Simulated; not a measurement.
# Monolayer T-MgI2: surface electronic structure, part 3 of 4

How far below the vacuum do the levels of monolayer T-MgI2 lie, and where along the normal do they sit?

DFT, PBEsol, plane-wave PAW, default files, scalar-relativistic (the session's first sound run).

So far, ionisation potential, upper face (eV): step 3 (relaxing the atoms) 6.28.

### Step 4. Bands by layer

The main run: bands along the zone's path, the projected DOS and the planar potential.

input.yaml

```yaml
crystal:
  lattice:
    - [4.0761962685, 0.0, 0.0]
    - [-2.0380981343, 3.5300895193, 0.0]
    - [0.0, 0.0, 18.44]
  atoms:
    - { symbol: I, position: [0.3333333333, 0.6666666667, 0.5910724151] }
    - { symbol: Mg, position: [0.0, 0.0, 0.5] }
    - { symbol: I, position: [0.6666666667, 0.3333333333, 0.4089275849] }
kpoints:
  mp_grid: { grid: [6, 6, 1] }
scf:
  occupations: { method: fermi_dirac, width: 0.02 }
  n_extra_bands: 8
hamiltonian:
  xc: pbesol
  pseudopotentials: { kind: paw }
output:
  forces: true
  write_potential: true
  volumetric_format: []
  efg: { contact_densities: true }
  dos:
    projected: true
    de: 0.05
    e_range: [-30, 12]
    method: { smearing: { sigma: 0.12, scheme: gaussian } }
  eigenstates:
    kpoints:
      - [0.33333333, 0.33333333, 0.0]
      - [0.31666667, 0.31666667, 0.0]
      - [0.3, 0.3, 0.0]
      - [0.28333333, 0.28333333, 0.0]
      - [0.26666667, 0.26666667, 0.0]
      - [0.25, 0.25, 0.0]
      # [... 40 more points ...]
      - [0.36666667, 0.26666667, 0.0]
      - [0.35, 0.3, 0.0]
    e_range: [-8.0, 6.0]
    unfold:
      supercell_matrix: [[1, 0, 0], [0, 1, 0], [0, 0, 1]]
      layers:
        axis: 3
        edges: [0.189805, 0.430043, 0.453362, 0.546638, 0.569957, 0.810195]
```

Command:

```console
dft run input.yaml --threads 2 --pin off --max-ram 4096MiB --backend cpu --events-out ev --progress --plain --runs-dir out
```

Numbers of over 12 decimals in the logs are rounded to 6 here.

What it wrote:

```text
[...]
Crystal: 3 atoms, lattice volume = 265.339 Å³
Basis set: ecut = 420 eV, 5161 PW (Γ), exchange–correlation on 60×60×250 points (8 copies of the dense FFT grid, shifted against one another)
Bands: 30, of which v1, the nominal top of the filled ones, is band 22 counted from 1 (21 counted from 0)
Symmetry: 12 space group operations
[...]
k-points: 7 of 36
[...]
SCF iter   1: F=—  HF=-16779.796172 eV  |F-HF|=—  |Δ(HF+E_count)|=         —  Δρ=1.36e-3  dr2=3.90e-3  ethr=1.77e-3  ⟨swp⟩=10.9  Hψ=1253  notcnv=0
[...]
SCF iter   8: F=-16779.796060 eV  HF=-16779.796060 eV  |F-HF|=1.08e-9  |Δ(HF+E_count)|=   4.41e-9  Δρ=2.90e-7  dr2=7.22e-10  ethr=1.19e-10  ⟨swp⟩=10.7  Hψ=1259  notcnv=0
SCF 1 converged in 8 iterations: F = -16779.796060 eV  dr2 = 7.22e-10
[...]
NSCF: frozen V_eff on 48 k-points
SCF converged after 8 iterations
an eigenvalue changed by more than its tolerance at an iteration that met the thresholds in force, so the SCF went on 1 time: the last check found none over its tolerance
Free energy (F): -16779.796060 eV
[...]
Internal energy: -16779.796060 eV  (E = F + TS)
E sigma→0 (E₀):  -16779.796060 eV
Fermi energy:    -0.203496 eV
[...]
--- Forces (eV/Å), atoms counted from 1 ---
  atom   1  I      0.00000000     0.00000000     0.03937411
  atom   2  Mg     0.00000000     0.00000000     0.00000000
  atom   3  I     -0.00000000    -0.00000000    -0.03937411
  max |Σ_I F_I| component: 4.63e-18 eV/Å
[...]
atom   1  I  V_zz =    -2.683174   η = 0.0000   by run symmetry: allowed
            electrostatic potential = -8879.006939 V   contact ρ = 1601677.027991 e/Å³
  atom   2  Mg V_zz =    -0.070779   η = 0.0000   by run symmetry: allowed
            electrostatic potential = -1092.113387 V   contact ρ = 7762.458998 e/Å³
  atom   3  I  V_zz =    -2.683174   η = 0.0000   by run symmetry: allowed
            electrostatic potential = -8879.006939 V   contact ρ = 1601677.027991 e/Å³
--- Band table (eV; the first three rows and the last of 7) ---
  k-point 0: bands = [... 18 lower, -2.2773, -2.2773, -1.9932, -1.9932, 2.1260, 2.8666, 3.9561, 4.0425, ... 4 higher]
  k-point 1: bands = [... 18 lower, -2.8847, -2.6985, -2.5916, -2.1026, 2.8099, 3.4375, 4.0930, 4.1787, ... 4 higher]
  k-point 2: bands = [... 18 lower, -3.7184, -3.0479, -2.7297, -2.3859, 2.0683, 3.3601, 3.8494, 4.8046, ... 4 higher]
  k-point 6: bands = [... 18 lower, -4.6568, -4.1593, -2.9277, -2.9277, 2.3994, 4.2883, 4.2883, 6.0168, ... 4 higher]
```

The job ended after 12 s (2 threads of Arm Neoverse V2, shared host; peak memory 0.55 GiB; 22 s of CPU time).

This step gave:

```
free energy                                    : -16779.7961 eV
share of occupied states in no projected shell : 0.0147 of the occupied states in the window
```

A(k,E), total over k along the path and E. Zero: valence-band maximum.

Values in eV⁻¹, 12 rows by 16 columns, each cell a mean:
```
1.50 1.04 1.22 1.97 2.71 2.33 1.91 1.99 2.31 1.69 1.33 1.20 1.35 1.85 1.76 1.60
0.61 0.77 0.92 0.96 1.00 1.29 1.06 1.29 1.37 1.23 0.75 0.92 1.08 0.31 0.26 0.57
0.37 0.22 0.09 0.06 0.06 0.28 0.88 0.59 0.10 0.18 0.83 0.91 0.86 0.88 0.74 0.40
0.02 0.02 0.03 0.03 0.03 0.04 0.05 0.04 0.03 0.03 0.04 0.07 0.09 0.05 0.03 0.02
0.02 0.02 0.02 0.03 0.03 0.04 0.05 0.04 0.04 0.03 0.03 0.03 0.03 0.03 0.02 0.02
0.03 0.04 0.04 0.06 0.08 0.15 0.23 0.19 0.12 0.08 0.06 0.05 0.05 0.04 0.04 0.03
0.36 0.75 0.93 1.54 2.46 3.34 3.67 3.60 2.90 2.05 1.66 1.38 1.14 1.02 0.53 0.34
1.60 1.80 1.97 1.86 1.92 1.19 0.84 0.92 1.62 1.79 1.93 2.20 2.53 2.51 2.02 1.65
2.49 1.91 1.73 1.35 0.33 0.10 0.08 0.09 0.16 0.87 1.02 0.38 0.21 0.34 1.53 2.47
1.12 1.14 1.00 0.89 0.87 0.89 0.85 0.87 0.87 0.89 1.04 1.60 1.61 1.67 1.49 1.12
0.06 0.06 0.05 0.03 0.03 0.03 0.03 0.03 0.03 0.03 0.04 0.09 0.16 0.13 0.08 0.06
0.02 0.02 0.02 0.01 0.01 0.01 0.01 0.01 0.01 0.01 0.02 0.02 0.02 0.02 0.02 0.02
```
Columns: k along the path (Å⁻¹) from 0 to 2.43; rows upwards: E (eV) from -5.91 to 6.38.

A(k,E), top over k along the path and E. Zero: valence-band maximum.

Ten even steps from '0' (0.00 eV⁻¹) to '9' (1.74 eV⁻¹), each cell a mean:
```
432113444444444443210012113444
000111123421111222233333431000
000001112112221121001111000000
222110000121112101100000000112
000000000001110000011110111000
000000000000000000000001000000
000000000000000000000000000000
000000000000000000000000000000
000000000000000000000000000000
000000000000000000000000000000
000000000000000000000000000000
000000002458986333210000000000
222233676775457865555554443222
333355314421112333233344323333
013212342000000022223222244310
433222210000000001210000001234
432221111000000011122211122234
222221000111111100012222222222
000000000000000000000011110000
000000000000000000000000000000
000000000000000000000000000000
000000000000000000000000000000
```
Columns: k along the path (Å⁻¹) from 0 to 2.43; rows upwards: E (eV) from -5.91 to 6.38.

A(k,E), middle over k along the path and E. Zero: valence-band maximum.

Ten even steps from '0' (0.00 eV⁻¹) to '9' (1.11 eV⁻¹), each cell a mean:
```
974324566332223444321012127999
001233234530002333455555762000
000013554223332242112322100000
565552100232223213520000002555
000000000001210000035532354100
000000000000000000000123100000
000000000000000000000000000000
000000000000000000000000000000
000000000000000000000000000000
000000000000000000000000000000
000000000000000000000000000000
000000001234543111100000000000
222223454554345655444433333222
433333213321112322223345422334
012223342000000022123333455210
334433210000000001310000001333
543322443211011234433221122345
333332112344444421133332233333
000000000000000000000012210000
000000000000000000000000000000
000000000000000000000000000000
000000000000000000000000000000
```
Columns: k along the path (Å⁻¹) from 0 to 2.43; rows upwards: E (eV) from -5.91 to 6.38.

Peaks of A(k,E) at the labelled points: for each region the eleven nearest the zero at most, each over 6 % of that point's highest, and the highest may be left out; weight and spread sum the levels within three half widths or 0.3 eV, so near peaks share levels. Peaks of the spectral function, the first 40 of 66 rows:

| point | weight on | E (eV) | A (1/eV) | weight near the peak | rms spread of levels (eV) |
| --- | --- | --- | --- | --- | --- |
| K | total | -3.33 | 4.118 | 1 | 0 |
| K | total | -2.67 | 8.075 | 2 | 0 |
| K | total | -2.17 | 4.225 | 1 | 0 |
| K | total | -0.93 | 7.976 | 2 | 0 |
| K | total | 4.39 | 3.992 | 1 | 0 |
| K | total | 6.29 | 7.885 | 2 | 0 |
| K | top | -3.33 | 1.085 | 0.262 | 0 |
| K | top | -2.67 | 2.306 | 0.57 | 0 |
| K | top | -2.17 | 1.487 | 0.356 | 0 |
| K | top | -0.93 | 2.515 | 0.631 | 0 |
| K | top | 4.39 | 0.97 | 0.243 | 0 |
| K | top | 6.29 | 2.054 | 0.521 | 0 |
| K | middle | -3.33 | 1.074 | 0.262 | 0 |
| K | middle | -2.67 | 2.059 | 0.514 | 0 |
| K | middle | -2.17 | 0.432 | 0.092 | 0 |
| K | middle | -0.93 | 1.765 | 0.443 | 0 |
| K | middle | 4.39 | 1.789 | 0.449 | 0 |
| K | middle | 6.29 | 3.052 | 0.774 | 0 |
| Γ | total | -3.27 | 3.976 | 1 | 0 |
| Γ | total | -0.87 | 4.2 | 1 | 0 |
| Γ | total | -0.29 | 8.555 | 4 | 0.142 |
| Γ | total | -0.01 | 8.496 | 4 | 0.142 |
| Γ | total | 4.11 | 4 | 1 | 0 |
| Γ | total | 4.87 | 4.029 | 1 | 0 |
| Γ | total | 5.99 | 6.3 | 2 | 0.043 |
| Γ | top | -3.27 | 0.998 | 0.251 | 0 |
| Γ | top | -0.87 | 1.268 | 0.3 | 0 |
| Γ | top | -0.29 | 2.841 | 1.363 | 0.142 |
| Γ | top | -0.01 | 2.963 | 1.363 | 0.142 |
| Γ | top | 4.11 | 1.082 | 0.271 | 0 |
| Γ | top | 4.87 | 1.054 | 0.262 | 0 |
| Γ | top | 6.01 | 1.878 | 0.585 | 0.042 |
| Γ | middle | -3.27 | 1.634 | 0.412 | 0 |
| Γ | middle | -0.87 | 0.932 | 0.226 | 0 |
| Γ | middle | -0.29 | 1.228 | 0.512 | 0.141 |
| Γ | middle | -0.01 | 0.971 | 0.512 | 0.141 |
| Γ | middle | 4.11 | 1.048 | 0.263 | 0 |
| Γ | middle | 4.85 | 1.005 | 0.251 | 0 |
| Γ | middle | 5.97 | 0.405 | 0.113 | 0.043 |
| M | total | -3.77 | 4.007 | 1 | 0 |

The DOS has structure finer than the step of the table below, so its rows give means over 0.5 eV, whole bins alone (the curve runs from -13.9 to 7.26 eV). Peaks (eV: height): total -11.34: 8.25, -0.94: 8.07, 6.76: 5.90, 7.16: 8.28; I 5p -3.14: 3.22, -1.54: 4.11, -0.94: 7.87; I 5s -11.34: 8.11; Mg 3s -3.44: 0.756, 3.56: 0.425, 4.26: 1.74, 4.86: 1.25; Mg 3p* 5.36: 3.77, 5.86: 5.46, 6.76: 5.75, 7.16: 8.09.

* holds the states left over by the projection beside any projected weight of its own. Table of DOS by E, zero at the valence-band maximum; means over each step; values in states/eV/cell:

| E (eV) | total | I 5p | I 5s | Mg 3s | Mg 3p* |
| --- | --- | --- | --- | --- | --- |
| -13.0 | 0 | 0 | 0 | 0 | 0 |
| -12.5 | 0.0159 | 9.2e-5 | 0.0127 | 0.00315 | 0 |
| -12.0 | 1.10 | 0.0117 | 0.923 | 0.164 | 4.0e-4 |
| -11.5 | 5.10 | 0.0398 | 4.92 | 0.128 | 0.00828 |
| -11.0 | 1.79 | 0.00605 | 1.77 | 0.0116 | 0.00273 |
| -10.5 | 0 | 0 | 0 | 0 | 0 |
| -10.0 | 0 | 0 | 0 | 0 | 0 |
| -9.5 | 0 | 0 | 0 | 0 | 0 |
| -9.0 | 0 | 0 | 0 | 0 | 0 |
| -8.5 | 0 | 0 | 0 | 0 | 0 |
| -8.0 | 0 | 0 | 0 | 0 | 0 |
| -7.5 | 0 | 0 | 0 | 0 | 0 |
| -7.0 | 0 | 0 | 0 | 0 | 0 |
| -6.5 | 0 | 0 | 0 | 0 | 0 |
| -6.0 | 0 | 0 | 0 | 0 | 0 |
| -5.5 | 0 | 0 | 0 | 0 | 0 |
| -5.0 | 0 | 0 | 0 | 0 | 0 |
| -4.5 | 0 | 0 | 0 | 0 | 0 |
| -4.0 | 0.189 | 0.141 | 0.00193 | 0.0448 | 0.00125 |
| -3.5 | 2.34 | 1.71 | 0.0650 | 0.538 | 0.0182 |
| -3.0 | 3.42 | 2.94 | 0.110 | 0.307 | 0.0640 |
| -2.5 | 1.23 | 1.19 | 0.00638 | 5.2e-4 | 0.0371 |
| -2.0 | 2.68 | 2.56 | 0.00453 | 0.0266 | 0.0906 |
| -1.5 | 2.98 | 2.87 | 0.00990 | 0.0173 | 0.0836 |
| -1.0 | 5.81 | 5.68 | 0.0111 | 0.0240 | 0.0974 |
| -0.5 | 4.37 | 4.31 | 0.00227 | 0.00296 | 0.0572 |
| 0.0 | 0.971 | 0.960 | 0 | 0 | 0.0117 |
| 0.5 | 0.00231 | 0.00227 | 0 | 0 | 3.8e-5 |
| 1.0 | 0 | 0 | 0 | 0 | 0 |
| 1.5 | 0 | 0 | 0 | 0 | 0 |
| 2.0 | 0 | 0 | 0 | 0 | 0 |
| 2.5 | 0 | 0 | 0 | 0 | 0 |
| 3.0 | 9.5e-5 | 2.0e-5 | 0 | 5.6e-5 | 1.8e-5 |
| 3.5 | 0.313 | 0.0649 | 0.00377 | 0.185 | 0.0591 |
| 4.0 | 1.24 | 0.266 | 0.0303 | 0.598 | 0.348 |
| 4.5 | 1.40 | 0.350 | 0.0276 | 0.749 | 0.274 |
| 5.0 | 1.38 | 0.262 | 0.0534 | 0.510 | 0.553 |
| 5.5 | 2.05 | 0.0433 | 0.00630 | 0.0568 | 1.94 |
| 6.0 | 4.95 | 0.145 | 0.0137 | 0.166 | 4.62 |
| 6.5 | 3.96 | 0.0723 | 0.00365 | 0.0343 | 3.85 |
| 7.0 | 5.26 | 0.0811 | 0.00334 | 0.0364 | 5.14 |

Sums over each group's atoms; a table of it gives point samples, which can step over narrow peaks. The DOS of the group by E, zero at the valence-band maximum; values in states/eV:

| E (eV) | layer 1: I 5p | layer 3: I 5p | layer 1: I 5s | layer 3: I 5s | layer 2: Mg 3s |
| --- | --- | --- | --- | --- | --- |
| -13 | 0 | 0 | 0 | 0 | 0 |
| -12 | 0.00555 | 0.00555 | 0.459 | 0.459 | 0.179 |
| -11 | 0.00151 | 0.00151 | 0.579 | 0.579 | 0.00727 |
| -10 | 0 | 0 | 0 | 0 | 0 |
| -9 | 0 | 0 | 0 | 0 | 0 |
| -8 | 0 | 0 | 0 | 0 | 0 |
| -7 | 0 | 0 | 0 | 0 | 0 |
| -6 | 0 | 0 | 0 | 0 | 0 |
| -5 | 0 | 0 | 0 | 0 | 0 |
| -4 | 0.0516 | 0.0516 | 6.9e-4 | 6.9e-4 | 0.0329 |
| -3 | 1.51 | 1.51 | 0.0597 | 0.0597 | 0.313 |
| -2 | 1.27 | 1.27 | 0.00196 | 0.00196 | 0.0300 |
| -1 | 2.99 | 2.99 | 0.00586 | 0.00586 | 0.0271 |
| 0 | 0.536 | 0.536 | 0 | 0 | 0 |
| 1 | 0 | 0 | 0 | 0 | 0 |
| 2 | 0 | 0 | 0 | 0 | 0 |
| 3 | 0 | 0 | 0 | 0 | 0 |
| 4 | 0.114 | 0.114 | 0.0158 | 0.0158 | 0.515 |
| 5 | 0.143 | 0.143 | 0.0273 | 0.0273 | 0.550 |
| 6 | 0.0799 | 0.0799 | 0.00768 | 0.00768 | 0.187 |
| 7 | 0.0370 | 0.0370 | 0.00139 | 0.00139 | 0.0322 |

This run's widths, added to any smearing of the DOS itself: Gaussian 0.1 eV, Lorentzian 0.2 eV plus 0.05 an eV of depth. Table of intensity by binding energy, zero at the valence-band maximum; values in % of the maximum within 13 eV:

| binding energy (eV) | 21.2 eV | 150 eV | 1253.6 eV | 1486.7 eV | 8047.8 eV |
| --- | --- | --- | --- | --- | --- |
| -1 | 1.71 | 1.83 | 1.78 | 1.78 | 1.83 |
| 0 | 20.9 | 20.9 | 20.9 | 20.9 | 20.9 |
| 1 | 84.5 | 84.6 | 84.5 | 84.5 | 84.5 |
| 2 | 40.6 | 41.3 | 40.9 | 40.8 | 40.9 |
| 3 | 39.7 | 44.7 | 42.2 | 42.1 | 42.8 |
| 4 | 6.57 | 7.98 | 7.22 | 7.20 | 7.30 |
| 5 | 1.24 | 1.75 | 1.54 | 1.54 | 1.71 |
| 6 | 0.586 | 1.15 | 0.945 | 0.947 | 1.18 |
| 7 | 0.351 | 1.14 | 0.867 | 0.871 | 1.22 |
| 8 | 0.237 | 1.52 | 1.08 | 1.09 | 1.67 |
| 9 | 0.171 | 2.70 | 1.84 | 1.86 | 3.02 |
| 10 | 0.130 | 7.33 | 4.90 | 4.95 | 8.27 |
| 11 | - | 51.3 | 34.1 | 34.4 | 58.1 |
| 12 | - | 37.6 | 24.8 | 25.0 | 42.0 |
| 13 | - | 6.46 | 4.29 | 4.33 | 7.23 |

Maxima picked by a test of local sharpness, so broad peaks and shoulders can be missing; peaks within 0.45 eV of a curve's cut are left out. Valence peaks, by row:

| photon energy (eV) | binding energy (eV) | height (% of the maximum within 13 eV) | main shell | its share (%) |
| --- | --- | --- | --- | --- |
| 21.2 | 3.01 | 39.87 | I 5p | 99.36 |
| 21.2 | 1.61 | 52.76 | I 5p | 99.9 |
| 21.2 | 0.8103 | 100 | I 5p | 99.95 |
| 150 | 11.36 | 80.66 | I 5s | 98.64 |
| 150 | 3.11 | 45.7 | I 5p | 83.89 |
| 150 | 1.61 | 53.33 | I 5p | 97.69 |
| 150 | 0.8103 | 100 | I 5p | 98.78 |
| 1254 | 11.36 | 53.56 | I 5s | 98.78 |
| 1254 | 3.06 | 42.59 | I 5p | 92.03 |
| 1254 | 1.61 | 52.97 | I 5p | 99.1 |
| 1254 | 0.8103 | 100 | I 5p | 99.53 |
| 1487 | 11.36 | 54.09 | I 5s | 98.83 |
| 1487 | 3.06 | 42.5 | I 5p | 92.22 |
| 1487 | 1.61 | 52.96 | I 5p | 99.12 |
| 1487 | 0.8103 | 100 | I 5p | 99.54 |
| 8048 | 11.36 | 91.32 | I 5s | 99.44 |
| 8048 | 3.06 | 43.3 | I 5p | 90.37 |
| 8048 | 1.61 | 53.03 | I 5p | 98.83 |
| 8048 | 0.8103 | 100 | I 5p | 99.37 |

From the valence-band maximum. The planar mean, electrostatic potential by z:

| z (Å) | planar mean, electrostatic potential (eV) |
| --- | --- |
| 0 | 6.28 |
| 1 | 6.28 |
| 2 | 6.28 |
| 3 | 6.28 |
| 4 | 6.28 |
| 5 | 6.25 |
| 6 | 5.71 |
| 7 | -0.161 |
| 8 | -1.60 |
| 9 | -4.02 |
| 10 | -1.03 |
| 11 | -0.277 |
| 12 | 4.10 |
| 13 | 6.18 |
| 14 | 6.28 |
| 15 | 6.28 |
| 16 | 6.28 |
| 17 | 6.28 |
| 18 | 6.28 |

Shapes are the site's partial DOS without matrix elements, which overweights lines from ligand s bands. Table of intensity, Mg L2,3 by emission energy less the core level's binding energy, zero at the valence-band maximum; read off at these points:

| emission energy less the core level's binding energy (eV) | intensity, Mg L2,3 (% of the unpolarised maximum) |
| --- | --- |
| -13.50 | 0.935 |
| -13.00 | 1.90 |
| -12.50 | 5.69 |
| -12.00 | 17.9 |
| -11.84 | 20.0 |
| -11.50 | 16.0 |
| -11.00 | 5.48 |
| -10.50 | 1.83 |
| -10.00 | 0.922 |
| -9.50 | 0.579 |
| -9.00 | 0.416 |
| -8.50 | 0.331 |
| -8.00 | 0.289 |
| -7.50 | 0.274 |
| -7.00 | 0.284 |
| -6.50 | 0.323 |
| -6.00 | 0.404 |
| -5.50 | 0.569 |
| -5.00 | 0.939 |
| -4.50 | 2.05 |
| -4.00 | 11.8 |
| -3.50 | 87.5 |
| -3.34 | 99.5 |
| -3.00 | 52.2 |
| -2.50 | 3.98 |
| -2.00 | 6.31 |
| -1.50 | 4.18 |
| -1.00 | 5.33 |
| -0.50 | 0.690 |
| 0.00 | 0.254 |
| 0.50 | 0.184 |
| 1.00 | 0.143 |

Sums over each group's atoms; left-over states aren't shared out by site. Site centres, by row:

| group | element | shell | occupied states | centre of occupied part (eV) | centre up to the window's top (eV) |
| --- | --- | --- | --- | --- | --- |
| layer 1 | I | 5s | 1.959 | -11.21 | -10.92 |
| layer 1 | I | 5p | 5.606 | -1.62 | -1.262 |
| layer 2 | Mg | 3s | 0.6341 | -5.285 | 1.118 |
| layer 3 | I | 5s | 1.959 | -11.21 | -10.92 |
| layer 3 | I | 5p | 5.606 | -1.62 | -1.262 |

Shapes are the site's partial DOS without matrix elements, which overweights lines from ligand s bands. Emission peaks, by row:

| line | energy (eV) | height (%) |
| --- | --- | --- |
| Mg L2,3 | -11.81 | 20.1 |
| Mg L2,3 | -3.36 | 100 |
| Mg L2,3 | -1.91 | 7.197 |
| Mg L2,3 | -0.9103 | 6.412 |

The spectra weight each projected shell by its atomic cross section (Dirac–Hartree–Slater) and angular factor, for unpolarised light with the analyser at 54.7° from the beam. Broadening, on top of any smearing of the DOS itself: a Gaussian of 0.1 eV and a Lorentzian of 0.2 eV plus 0.05 times the binding energy (full widths), Fermi edge at 300 K. Each atom is damped by exp[−depth/(λ cos θ)], θ = 75° from the normal, λ from the universal curve. Curves are cut 10 eV under the photon energy, above any shell that the free atom's threshold puts out of reach, or at the lower edge of the window: 10.3 eV at 21.2 eV, 14 eV at 150 eV, 14 eV at 1253.6 eV, 14 eV at 1486.7 eV and 14 eV at 8047.8 eV. A star in tables and legends marks shells that hold the states left over by the projection (1.5 % of the filled ones), a stand-in for orbitals that the files don't project on. Dipole terms alone, which is rough above 3 keV; no background, satellites or final-state effects.

How the area divides among the shells (%):

| shell | 21.2 eV | 150 eV | 1253.6 eV | 1486.7 eV | 8047.8 eV |
| --- | --- | --- | --- | --- | --- |
| I 5s | 0.0 | 38.8 | 30.1 | 30.3 | 42.7 |
| I 5p | 99.7 | 58.7 | 68.9 | 68.8 | 56.9 |
| Mg 3s | 0.2 | 2.1 | 1.0 | 0.9 | 0.4 |

Regions along c: top from 10.5 to 14.9 Å, middle from 8.4 to 10.1 Å.

States with weight above 0.08 nearest the zero at K of the zone, within the window kept, -3.8 to 6.4 eV (levels that the program groups as degenerate share a row):

| E (eV) | weight, total | weight, top | weight, middle |
| --- | --- | --- | --- |
| -3.33 | 1.00 | 0.26 | 0.26 |
| -2.66 | 2.00 | 0.57 | 0.51 |
| -2.17 | 1.00 | 0.36 | 0.09 |
| -0.93 | 2.00 | 0.63 | 0.44 |
| 4.39 | 1.00 | 0.24 | 0.45 |
| 6.28 | 2.00 | 0.52 | 0.77 |

States with weight above 0.08 nearest the zero at Γ of the zone, within the window kept, -3.8 to 6.4 eV (levels that the program groups as degenerate share a row):

| E (eV) | weight, total | weight, top | weight, middle |
| --- | --- | --- | --- |
| -3.28 | 1.00 | 0.25 | 0.41 |
| -0.87 | 1.00 | 0.30 | 0.23 |
| -0.28 | 2.00 | 0.66 | 0.29 |
| 0.00 | 2.00 | 0.70 | 0.22 |
| 4.12 | 1.00 | 0.27 | 0.26 |
| 4.86 | 1.00 | 0.26 | 0.25 |
| 5.95 | 1.00 | 0.24 | 0.07 |
| 6.04 | 1.00 | 0.35 | 0.05 |

States with weight above 0.08 nearest the zero at M of the zone, within the window kept, -3.8 to 6.4 eV (levels that the program groups as degenerate share a row):

| E (eV) | weight, total | weight, top | weight, middle |
| --- | --- | --- | --- |
| -3.76 | 1.00 | 0.27 | 0.26 |
| -3.15 | 1.00 | 0.31 | 0.21 |
| -1.57 | 1.00 | 0.30 | 0.28 |
| -1.24 | 1.00 | 0.30 | 0.20 |
| -0.87 | 1.00 | 0.29 | 0.26 |
| -0.53 | 1.00 | 0.36 | 0.08 |
| 3.59 | 1.00 | 0.22 | 0.41 |
| 5.34 | 1.00 | 0.28 | 0.23 |
| 5.41 | 1.00 | 0.27 | 0.32 |
| 6.41 | 1.00 | 0.34 | 0.21 |

The largest force component on a free atom is 0.039 eV/Å, a little over the usual target of 0.03 eV/Å.

[end of part 3 of 4]

[Logs are printed without paths, hosts, clocks, repeated set-up lines and the standing remarks that a program may print on its own settings, such as how far it seeks lower states.]

[Hosts, paths, dates, database ids (printed as entryN), source tags and the programs' standing remarks are cut or masked in the printed files.]

[Maps of the electrostatic potential energy from the program leave out the sawtooth potential of an applied field or a dipole correction, so their vacuum need not be flat; work functions include it.]
